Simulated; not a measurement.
# Meshes and cutoff for the phonons of CdS (Fm-3m)

How do the frequencies of CdS (Fm-3m) move with q mesh, k mesh and cutoff?

Calculated with an electronic-structure code; DFT LDA, scalar-relativistic, plane waves, PAW; PAW set soft_1.

Most raw output is cut from this account.

## 1. The starting structure

The structure is cubic, space group Fm-3m (No. 225). The conventional cell has a = 5.340 Å, b = 5.340 Å, c = 5.340 Å, α = 90.00°, β = 90.00°, γ = 90.00°. Nearest to Cd lie 6 S at 2.67 Å. S has 6 Cd at 2.67 Å nearest. Farther neighbours and most contacts between anions are not listed.

## 2. Relaxing to small forces for the phonons

Phonons need a cell at rest on their own settings, so the relaxation is repeated with tight tolerances on forces and stress on the k mesh and occupations of the first response run.

input.yaml

```yaml
crystal:
  lattice:
    - [0.0, 2.6700869172, 2.6700869172]
    - [2.6700869172, 0.0, 2.6700869172]
    - [2.6700869172, 2.6700869172, 0.0]
  atoms:
    - { symbol: Cd, position: [0.0, 0.0, 0.0] }
    - { symbol: S, position: [0.5, 0.5, 0.5] }
kpoints:
  mp_grid: { grid: [16, 16, 16] }
hamiltonian:
  xc: lda
  pseudopotentials: { kind: paw, paw: { folder: soft_1 }, xc_functional: pbe }
scf:
  occupations: { method: methfessel_paxton, width: 0.2 }
output:
  forces: true
  stress: true
  eigenvalues: true
relax:
  adjacent_minimum: "off"
  f_tol: 0.001
  max_steps: 60
  cell: { stress_tol: 0.01 }
```

Launch:

```
dft run input.yaml --threads 4 --pin off --max-ram 10240MiB --backend cpu --events-out ev --progress --plain --runs-dir out
```

Run time: 3.7 s. Hardware: 4 threads of Arm Neoverse V2, shared host; peak memory 0.36 GiB; 13 s of CPU time.

Little changed from the start: no atom moved by 0.005 Å and no cell edge by 0.1 %.

Numbers from this step:

| Quantity | Value |
| --- | --- |
| pressure | 0.007229 GPa |
| volume per atom | 19.03 Å³ |
| gap on the k-mesh | 0 eV |

The forces vanish by symmetry and the pressure is 0.007 GPa, within the tolerances set. The cell now holds 19.03 Å³/atom.

## 3. Phonons on a q mesh

Stability and thermal properties need the whole zone. Linear response on a 4×4×4 q mesh gives force constants as far as a supercell of that size would.

input.yaml, the sections that differ from step 2:

```yaml
crystal:
  lattice:
    - [0.0, 2.6698506486, 2.6698506486]
    - [2.6698506486, 0.0, 2.6698506486]
    - [2.6698506486, 2.6698506486, 0.0]
  atoms:
    - { symbol: Cd, position: [0.0, 0.0, 0.0] }
    - { symbol: S, position: [0.5, 0.5, 0.5] }
output:
  eigenvalues: true
phonons:
  method: dfpt
  qmesh: [4, 4, 4]
  temperatures: { t_max: 1000, t_step: 50 }
  qpath:
    path:
      - [[0.0, 0.0, 0.0], [0.5, 0.0, 0.5], [0.625, 0.25, 0.625]]
      - [[0.375, 0.375, 0.75], [0.0, 0.0, 0.0], [0.5, 0.5, 0.5], [0.5, 0.25, 0.75], [0.5, 0.0, 0.5]]
    npoints: 10
# kpoints, hamiltonian, scf: as in step 2
# relax: removed
```

Wall time 7.8 min (4 threads); peak memory 5.2 GiB.

Numbers from this step:

```
sum-rule residual before enforcement                    : 1.01e-4 eV/Å²
lowest frequency on the path                            : -71.71 cm⁻¹
point group                                             : m-3m
highest frequency on the path or at a solved wavevector : 286.4 cm⁻¹
highest optical mode at the zone centre (no LO-TO term) : 151.8 cm⁻¹
lowest optical zone-centre mode                         : 151.8 cm⁻¹
lowest mode on the q mesh (acoustic modes at Γ apart)   : -71.71 cm⁻¹
```

Frequencies (cm⁻¹) solved at each irreducible wavevector; negative means imaginary. Frequencies by wavevector, by row:

| q in reciprocal lattice units | star | mode 1 | mode 2 | mode 3 | mode 4 | mode 5 | mode 6 |
| --- | --- | --- | --- | --- | --- | --- | --- |
| 0 0 0 | 1 | 0 | 0 | 0 | 151.8 | 151.8 | 151.8 |
| 0 0 0.25 | 8 | 62.2 | 62.2 | 113.4 | 132.5 | 132.5 | 272.4 |
| 0 0 -0.5 | 4 | -71.7 | -71.7 | 94.3 | 94.3 | 157.8 | 277.8 |
| 0 0.25 0.25 | 6 | 48.9 | 48.9 | 115.6 | 186.5 | 186.5 | 244.2 |
| 0 0.25 -0.5 | 24 | 73.9 | 86.8 | 117 | 163.6 | 196.7 | 266.4 |
| 0 0.25 -0.25 | 12 | 37.4 | 69.5 | 93.7 | 132.8 | 221.2 | 259.8 |
| 0 -0.5 -0.5 | 3 | 56.1 | 56.1 | 85.9 | 208.5 | 208.5 | 263.3 |
| 0.25 -0.5 -0.25 | 6 | 77.2 | 77.2 | 110 | 210.8 | 240.7 | 240.7 |

Interpolated from a 4×4×4 q mesh. Phonon branches along the path, in cm⁻¹:

```csv
point,branch 1,branch 2,branch 3,branch 4,branch 5,branch 6
Γ,0,0,0,152,152,152
halfway,49,49,116,186,186,244
X,56,56,86,208,208,263
halfway,64,75,84,202,222,261
U,77,80,102,175,244,252
jump to K,77,80,102,175,244,252
halfway,56,63,93,124,203,262
Γ,0,0,0,152,152,152
halfway,62,62,113,132,132,272
L,-72,-72,94,94,158,278
halfway,79,89,124,129,185,270
W,77,77,110,211,241,241
halfway,68,83,88,211,221,258
X,56,56,86,208,208,263
```

Symmetry leaves 8 wavevectors to solve. The lowest mode among them, the acoustic zeros apart, lies at q = (0, 0, -0.5) and is imaginary, 71.7i cm⁻¹, so the energy falls along it.

## 4. Another q mesh, q mesh 2×2×2

The q mesh is changed to 2×2×2, to see how far the force constants must reach.

Edit input.yaml of step 3 so:

```diff
@@ -19,3 +19,3 @@
   method: dfpt
-  qmesh: [4, 4, 4]
+  qmesh: [2, 2, 2]
   temperatures: { t_max: 1000, t_step: 50 }
```

The job ended after 67 s (4 threads; peak memory 1.7 GiB).

Frequencies (cm⁻¹) solved at each irreducible wavevector; negative means imaginary. Frequencies by wavevector, by row:

```
q in reciprocal lattice units  star  mode 1  mode 2  mode 3  mode 4  mode 5  mode 6
                        0 0 0     1       0       0       0   151.8   151.8   151.8
                     0 0 -0.5     4   -71.7   -71.7    94.3    94.3   157.8   277.8
                  0 -0.5 -0.5     3    56.1    56.1    85.9   208.5   208.5   263.3
```

## 5. Another q mesh, k-mesh 18×18×18, q mesh 3×3×3

The q mesh is changed to 3×3×3, to see how far the force constants must reach; the k mesh is 18×18×18, against 16×16×16 in the base run, so that the q mesh divides it.

Edit input.yaml of step 4 so:

```diff
@@ -9,3 +9,3 @@
 kpoints:
-  mp_grid: { grid: [16, 16, 16] }
+  mp_grid: { grid: [18, 18, 18] }
 hamiltonian:
@@ -19,3 +19,3 @@
   method: dfpt
-  qmesh: [2, 2, 2]
+  qmesh: [3, 3, 3]
   temperatures: { t_max: 1000, t_step: 50 }
```

The job ended after 4.6 min (4 threads; peak memory 4 GiB; 18 min of CPU time).

## 6. Another q mesh, k-mesh 18×18×18, q mesh 6×6×6

The q mesh is changed to 6×6×6, to see how far the force constants must reach; the k mesh is 18×18×18, against 16×16×16 in the base run, so that the q mesh divides it.

Edit input.yaml of step 5 so:

```diff
@@ -19,3 +19,3 @@
   method: dfpt
-  qmesh: [3, 3, 3]
+  qmesh: [6, 6, 6]
   temperatures: { t_max: 1000, t_step: 50 }
```

Run time: 20 min. Hardware: 4 threads; peak memory 6.6 GiB.

The run was cut off at the time limit after its SCF cycle had converged; no result of it is taken.

The program's message: “Warning:”

## 7. Another k mesh, k-mesh 6×6×6, q mesh 2×2×2

The k mesh is changed to 6×6×6 on a small fixed q mesh, to find the coarsest that serves.

Edit input.yaml of step 6 so:

```diff
@@ -9,3 +9,3 @@
 kpoints:
-  mp_grid: { grid: [18, 18, 18] }
+  mp_grid: { grid: [6, 6, 6] }
 hamiltonian:
@@ -19,3 +19,3 @@
   method: dfpt
-  qmesh: [6, 6, 6]
+  qmesh: [2, 2, 2]
   temperatures: { t_max: 1000, t_step: 50 }
```

Elapsed: 6.6 s, on 4 threads; peak memory 0.45 GiB; 23 s of CPU time.

The run finished; it serves as a test, and its numbers are not taken as the result.

## 8. Another k mesh, k-mesh 8×8×8, q mesh 2×2×2

The k mesh is changed to 8×8×8 on a small fixed q mesh, to find the coarsest that serves.

Edit input.yaml of step 7 so:

```diff
@@ -9,3 +9,3 @@
 kpoints:
-  mp_grid: { grid: [6, 6, 6] }
+  mp_grid: { grid: [8, 8, 8] }
 hamiltonian:
```

The job ended after 12 s (4 threads; peak memory 0.52 GiB).

The run finished; it serves as a test, and its numbers are not taken as the result.

## 9. Another k mesh, k-mesh 12×12×12, q mesh 2×2×2

The k mesh is changed to 12×12×12 on a small fixed q mesh, to find the coarsest that serves.

Edit input.yaml of step 8 so:

```diff
@@ -9,3 +9,3 @@
 kpoints:
-  mp_grid: { grid: [8, 8, 8] }
+  mp_grid: { grid: [12, 12, 12] }
 hamiltonian:
```

Run time: 30 s. Hardware: 4 threads; peak memory 0.91 GiB; 1.9 min of CPU time.

The highest optical mode at the zone centre (no LO-TO term) is 151.9 cm⁻¹, +0.1 cm⁻¹ against the base run.

## 10. Another k mesh, q mesh 2×2×2

The k mesh is changed to 16×16×16 on a small fixed q mesh, to find the coarsest that serves.

Edit input.yaml of step 9 so:

```diff
@@ -9,3 +9,3 @@
 kpoints:
-  mp_grid: { grid: [12, 12, 12] }
+  mp_grid: { grid: [16, 16, 16] }
 hamiltonian:
```

Elapsed: 67 s, on 4 threads; peak memory 1.7 GiB.

The highest optical mode at the zone centre (no LO-TO term) is 151.8 cm⁻¹, +0.0 cm⁻¹ against the base run.

## 11. Another k mesh, k-mesh 24×24×24, q mesh 2×2×2

The k mesh is changed to 24×24×24 on a small fixed q mesh, to find the coarsest that serves.

Edit input.yaml of step 10 so:

```diff
@@ -9,3 +9,3 @@
 kpoints:
-  mp_grid: { grid: [16, 16, 16] }
+  mp_grid: { grid: [24, 24, 24] }
 hamiltonian:
```

Wall time 3.4 min (4 threads); peak memory 4.7 GiB; 13 min of CPU time.

The highest optical mode at the zone centre (no LO-TO term) is 151.8 cm⁻¹, +0.0 cm⁻¹ against the base run.

## 12. Comparing the runs

Times are for 4 threads of Arm Neoverse V2, shared host. The runs compared:

```csv
no.,k-mesh,lowest mode on the q mesh (acoustic modes at Γ apart) (cm⁻¹),highest frequency on the path or at a solved wavevector (cm⁻¹),time,memory (GiB)
1,12×12×12,-58.66,277.9,30 s,0.91
2,16×16×16,-71.71,277.8,67 s,1.7
3,24×24×24,-73.29,277.7,3.4 min,4.7
```

The runs together. Table of phonon density of states by wavenumber; read off at these points; values in 1/cm⁻¹/cell:

```
wavenumber (cm⁻¹)  12×12×12  16×16×16  24×24×24
              -58    1.7e-4   0.00251   0.00266
              -48   0.00173   0.00289   0.00311
              -32   0.00172   0.00324   0.00325
              -22   0.00166   0.00317   0.00344
              -12   0.00174    0.0036   0.00371
                2   0.00235   0.00442   0.00453
               12   0.00523   0.00713     0.007
               22    0.0102   0.00799   0.00798
               32    0.0122    0.0114    0.0115
               48    0.0185    0.0179    0.0178
               58    0.0519    0.0483    0.0478
               68    0.0337    0.0306    0.0303
               82    0.0505    0.0492    0.0492
               92    0.0430    0.0463    0.0469
               98    0.0492    0.0481    0.0479
              102    0.0357    0.0330    0.0325
              118    0.0185    0.0182    0.0181
              128    0.0228    0.0241    0.0244
              132    0.0310    0.0308    0.0307
              138    0.0195    0.0192    0.0191
              152    0.0302    0.0319    0.0321
              162    0.0210    0.0208    0.0208
              172    0.0194    0.0189    0.0189
              188    0.0170    0.0165    0.0164
              198    0.0159    0.0155    0.0155
              208    0.0166    0.0166    0.0165
              218    0.0137    0.0133    0.0132
              232      0.01    0.0110    0.0111
              242    0.0296    0.0296    0.0296
              248    0.0308    0.0307    0.0306
              252    0.0258    0.0241    0.0239
              268   0.00852   0.00835   0.00832
              278   0.00127    0.0012   0.00116
```

The runs together, line Cd. The partial phonon density of states, Cd by wavenumber; read off at these points; values in 1/cm⁻¹/cell:

| wavenumber (cm⁻¹) | 12×12×12 | 16×16×16 | 24×24×24 |
| --- | --- | --- | --- |
| -60.0 | 0 | 6.2e-5 | 8.0e-5 |
| -50.0 | 3.8e-5 | 2.2e-4 | 2.0e-4 |
| -40.0 | 1.7e-4 | 3.2e-4 | 3.8e-4 |
| -30.0 | 1.9e-4 | 6.7e-4 | 7.2e-4 |
| -20.0 | 4.2e-4 | 9.5e-4 | 0.00125 |
| -10.0 | 1.6e-4 | 0.00105 | 5.9e-4 |
| 0.0 | 6.1e-5 | 4.0e-4 | 5.0e-4 |
| 10.0 | 0.00176 | 0.00181 | 0.00228 |
| 20.0 | 0.00497 | 0.00353 | 0.00308 |
| 30.0 | 0.00520 | 0.00584 | 0.00613 |
| 40.0 | 0.00788 | 0.00664 | 0.00681 |
| 50.0 | 0.0124 | 0.0132 | 0.0134 |
| 57.8 | 0.0350 | 0.0317 | 0.0319 |
| 60.0 | 0.0342 | 0.0299 | 0.0297 |
| 70.0 | 0.0244 | 0.0237 | 0.0234 |
| 80.0 | 0.0389 | 0.0375 | 0.0375 |
| 85.2 | 0.0473 | 0.0476 | 0.0475 |
| 90.0 | 0.0402 | 0.0417 | 0.0418 |
| 100.0 | 0.0340 | 0.0340 | 0.0335 |
| 110.0 | 0.0143 | 0.0143 | 0.0144 |
| 120.0 | 0.0121 | 0.0115 | 0.0110 |
| 130.0 | 0.0203 | 0.0199 | 0.0201 |
| 140.0 | 0.0110 | 0.0112 | 0.0111 |
| 150.0 | 0.0110 | 0.0123 | 0.0126 |
| 153.8 | 0.0158 | 0.0169 | 0.0169 |
| 160.0 | 0.0101 | 0.00957 | 0.00956 |
| 170.0 | 0.00336 | 0.00431 | 0.00442 |
| 180.0 | 0.00321 | 0.00271 | 0.00262 |
| 190.0 | 0.00276 | 0.00281 | 0.00283 |
| 200.0 | 0.00190 | 0.00181 | 0.00180 |
| 210.0 | 0.00171 | 0.00163 | 0.00162 |
| 220.0 | 8.6e-4 | 8.0e-4 | 7.9e-4 |
| 230.0 | 3.2e-4 | 3.4e-4 | 3.5e-4 |
| 240.0 | 7.9e-4 | 8.3e-4 | 8.3e-4 |
| 250.0 | 1.0e-3 | 9.5e-4 | 9.5e-4 |
| 260.0 | 3.2e-4 | 3.0e-4 | 3.0e-4 |
| 270.0 | 4.4e-5 | 4.5e-5 | 4.4e-5 |
| 280.0 | 0 | 0 | 0 |

## 13. Another cutoff, cutoff 170 eV, q mesh 2×2×2

The cutoff is set to 170 eV on a small fixed q mesh.

Edit input.yaml of step 11 so:

```diff
@@ -9,3 +9,3 @@
 kpoints:
-  mp_grid: { grid: [24, 24, 24] }
+  mp_grid: { grid: [16, 16, 16] }
 hamiltonian:
@@ -26 +26,3 @@
     npoints: 10
+basis:
+  ecutwfc: 170
```

Elapsed: 25 s, on 4 threads; peak memory 0.93 GiB.

The run finished; it serves as a test, and its numbers are not taken as the result.

## 14. Another cutoff, cutoff 230 eV, q mesh 2×2×2

The cutoff is set to 230 eV on a small fixed q mesh.

Edit input.yaml of step 13 so:

```diff
@@ -27,2 +27,2 @@
 basis:
-  ecutwfc: 170
+  ecutwfc: 230
```

It took 43 s on 4 threads; peak memory 1 GiB; 2.4 min of CPU time.

The run finished; it serves as a test, and its numbers are not taken as the result.

## 15. Another cutoff, cutoff 290 eV, q mesh 2×2×2

The cutoff is set to 290 eV on a small fixed q mesh.

Edit input.yaml of step 14 so:

```diff
@@ -27,2 +27,2 @@
 basis:
-  ecutwfc: 230
+  ecutwfc: 290
```

It took 41 s on 4 threads; peak memory 1.2 GiB; 2.6 min of CPU time.

The run finished; it serves as a test, and its numbers are not taken as the result.

## 16. Another cutoff, cutoff 360 eV, q mesh 2×2×2

The cutoff is set to 360 eV on a small fixed q mesh.

Edit input.yaml of step 15 so:

```diff
@@ -27,2 +27,2 @@
 basis:
-  ecutwfc: 290
+  ecutwfc: 360
```

It took 46 s on 4 threads; peak memory 1.5 GiB.

Frequencies (cm⁻¹) solved at each irreducible wavevector; negative means imaginary. Frequencies by wavevector, by row:

```
q in reciprocal lattice units  star  mode 1  mode 2  mode 3  mode 4  mode 5  mode 6
                        0 0 0     1       0       0       0   151.8   151.8   151.8
                     0 0 -0.5     4   -71.5   -71.5    94.3    94.3   157.8   277.9
                  0 -0.5 -0.5     3    56.2    56.2      86   208.5   208.5   263.4
```

The highest optical mode at the zone centre (no LO-TO term) is 151.8 cm⁻¹, +0.0 cm⁻¹ against the base run.

[end of part 1 of 2]

[Logs are printed without paths, hosts, clocks, repeated set-up lines and the standing remarks that a program may print on its own settings, such as how far it seeks lower states.]

[Hosts, paths, dates, database ids (printed as entryN), source tags and the programs' standing remarks are cut or masked in the printed files.]
